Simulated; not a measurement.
# TaC (Fm-3m): energy less the reference against strain, fitted and tested on a withheld row

The database entry behind the starting cell differs from later determinations by our own check (0.1 to 0.3 % short, probably kX units), so it need not match the best structure at ambient conditions.

System: TaC (Fm-3m), 1 C and 1 Ta in the cell. From the study “TaC (Fm-3m) under uniaxial strain along [110]”.

Method: DFT PBEsol, scalar-relativistic, plane waves, PAW; PAW set soft_1. Settings shared by all rows: cutoff 420 eV, 16×16×16 k-mesh. Spin-orbit coupling is left out, which can matter for the heavy elements here. The runs are without spin polarisation, although the cell has an odd electron count. The PAW files were made for PBE; the program adapts parts of them to the functional of the run, but their partial waves stay those of PBE, an approximation that was not tested in this session. Only the zone centre was solved, so an instability at another wavevector cannot show here.

Stress is positive in compression; energies are extrapolated to zero smearing, and E0 is that at rest; the edges not held and the atoms are relaxed in each cell; all runs use 16×16×16 k points and Methfessel-Paxton smearing of 0.2 eV.

The table, with one value held back:

| strain (%) | energy less the reference (meV/atom) |
| --- | --- |
| -4 | 31.74 |
| -3 | 17.70 |
| -2 | 7.79 |
| -1 | 1.92 |
| 0 | 0.00 |
| 1 | 1.86 |
| 2 | 7.31 |
| 3 | 16.06 |
| 4 | ? |

**Question.** Choose a law, fit it, and give the withheld energy less the reference (strain = 4 %).

**Law.** Counted from rest, the energy starts with the square of the strain, and a cubic term holds the first anharmonic part. In symbols, E = c2 x² + c3 x³, x in %, with energy less the reference in meV/atom.

**Fit.** Least squares on 7 rows gives c2 = 1.8736 and c3 = -0.028325.

| strain (%) | computed | fit | computed − fit |
| --- | --- | --- | --- |
| -4 | 31.74 | 31.790 | -0.050 |
| -3 | 17.70 | 17.627 | 0.073 |
| -2 | 7.79 | 7.721 | 0.069 |
| -1 | 1.92 | 1.902 | 0.018 |
| 1 | 1.86 | 1.845 | 0.015 |
| 2 | 7.31 | 7.268 | 0.042 |
| 3 | 16.06 | 16.098 | -0.038 |

The cubic term is negative, so stretching costs less than compression of the same size.

**Prediction.** At strain = 4 % the law predicts 28.165 meV/atom. The computed value is 27.73 meV/atom, 0.435 below the prediction. The row lies beyond the fitted rows, so this is an extrapolation. The miss is 9 times the rms residual of the fit, 0.048.

Wall times in the study that this comes from, which may hold more runs than are used here (PBEsol, TaC, 2 atoms, k-mesh 16×16×16, cutoff 420 eV), all on 4 threads of Intel Xeon at 2.50GHz (Skylake/Cascade Lake), shared host:

| run | runs | wall time |
| --- | --- | --- |
| cell relaxation | 10 | 13 to 82 s each |
| DFPT phonons | 9 | 30 s to 1.9 min each |

[Hosts, paths, dates, database ids (printed as entryN), source tags and the programs' standing remarks are cut or masked in the printed files.]
